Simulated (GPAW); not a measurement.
Records of electronic-structure calculations.

**How the form of the self-energy moves the gap of SrGaGeH (P3m1)**

It takes space group P3m1 (No. 156, trigonal). The conventional cell has a = 4.250 Å, b = 4.250 Å, c = 5.021 Å, α = 90.00°, β = 90.00°, γ = 120.00°. Nearest to Sr lie 3 H at 2.50 Å. Nearest to Ga lie 1 H at 1.76 Å and 3 Ge at 2.53 Å. Nearest to Ge lie 3 Ga at 2.53 Å. Nearest to H lie 1 Ga at 1.76 Å and 3 Sr at 2.50 Å. Farther neighbours are not listed.

```xyz
4
Lattice="4.2502 0.0000 0.0000 -2.1251 3.6808 0.0000 0.0000 0.0000 5.0207" Properties=species:S:1:pos:R:3 pbc="T T T"
Sr    0.0000    2.4539    0.0000
Ga    0.0000    0.0000    2.7950
Ge    2.1251    1.2269    2.1850
H     0.0000    0.0000    4.5523
```

```
method                                  : DFT, LDA, plane waves, PAW (and 3 further levels or steps)
program                                 : GPAW 26.7.0
settings of one run                     : cutoff 600 eV, GPAW PAW setups 1.2.1 data release, 3×3×2 k-mesh, nbands 274
cost                                    : 6 runs, 3.2 min in all on 4 MPI ranks of Arm Neoverse V1, shared host (the runs of this entry)
notes                                   : The cell and positions come from the Crystallography Open Database and are kept as given unless a step says otherwise. Limits: no spin-orbit coupling. Bands and cutoff are finite, so the gap is not at the basis limit. The miss can reach some tenths of an eV and take either sign; the mesh is an error of its own. The 3×3×2 mesh is coarse for this cell, which bears on the long-range parts of exchange and screening.
G0W0, Godby-Needs plasmon pole          : 1.288 eV
one-shot HSE06                          : 1.170 eV
G0W0, extrapolated in the cutoff        : 1.341 eV
one-shot PBE0                           : 1.878 eV
G0W0, full frequency, Hilbert transform : 1.281 eV
known limits                            : not at the basis limit; no spin-orbit coupling; coarse k mesh
```

One-shot HSE06: −0.118 eV against G0W0, Godby-Needs plasmon pole. G0W0, extrapolated in the cutoff: +0.054 eV against G0W0, Godby-Needs plasmon pole, at other bands or cutoff, so not like for like.

[Paths, hosts, dates, memory and timing lines, banners, echoed tables and standing remarks are left out of the program output.]

[Logs are printed without paths, hosts, clocks, repeated set-up lines and the standing remarks that a program may print on its own settings, such as how far it seeks lower states.]

[Runs of the session that timed out or met a known fault of the program may be left out.]

[Hosts, paths, dates, database ids (printed as entryN), source tags and the programs' standing remarks are cut or masked in the printed files.]
